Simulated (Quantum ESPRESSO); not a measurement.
## TePb: pressure against volume, fitted and tested on a withheld row

System: TePb, 1 Te and 1 Pb in the cell, space group Fm-3m. From the study “TePb (Fm-3m): phonons against volume”.

Method: DFT LDA, scalar-relativistic, plane waves, GBRV ultrasoft pseudopotentials (Quantum ESPRESSO 7.5). Settings shared by all rows: cutoff 40 Ry, 8×8×8 k-mesh, fixed occupations, SCF threshold 1.00e-12 Ry. The supercell is 7.5 Å across at its narrowest and was not tested against a larger one: only its own wavevectors are exact, and acoustic branches between them, with the entropy at low temperature, can be off.

Each row is one run; the cell is scaled evenly and the fractional positions agree within 0.0002.

Computed values, one withheld (times on 8 MPI ranks of AMD EPYC (Zen 3), shared host):

```csv
volume (Å³/atom),pressure (GPa),time
31.393,1.620,28 s
31.878,0.780,18 s
32.364,?,17 s
32.849,-0.702,17 s
33.335,-1.351,14 s
33.982,-2.143,13 s
```

**Question.** Fit the rows given and predict the pressure at volume = 32.364 Å³/atom.

**Law.** The bulk modulus is B = −dP/d ln V, and it changes with volume, so the pressure is fitted as a parabola in u = ln(V/32.849). In symbols, P = c0 + c1 u + c2 u², with pressure in GPa.

**Fit.** Least squares on 5 rows gives c0 = -0.70082, c1 = -46.1813 and c2 = 109.452.

```
volume (Å³/atom)          u  computed      fit  computed − fit
          31.393  -0.045336     1.620   1.6178          0.0022
          31.878  -0.030005     0.780   0.7834         -0.0034
          32.849          0    -0.702  -0.7008         -0.0012
          33.335   0.014687    -1.351  -1.3555          0.0045
          33.982    0.03391    -2.143  -2.1410         -0.0020
```

At V = 32.849, where u = 0, the slope gives B = −dP/d ln V = 46.2 GPa. The fit crosses zero pressure at u = -0.0147, V = 32.37 Å³/atom.

**Prediction.** At volume = 32.364 Å³/atom, u = -0.014875, so the law predicts 0.0103 GPa. The computed value is 0.011 GPa, within one unit of its last digit of the prediction. The row lies between fitted rows, so this is an interpolation. The miss is of the size of the rounding of the printed values.

[Logs are printed without paths, hosts, clocks, repeated set-up lines and the standing remarks that a program may print on its own settings, such as how far it seeks lower states.]

[Hosts, paths, dates, database ids (printed as entryN), source tags and the programs' standing remarks are cut or masked in the printed files.]

[A step with changed settings may run another functional than the one named; its input shows which.]
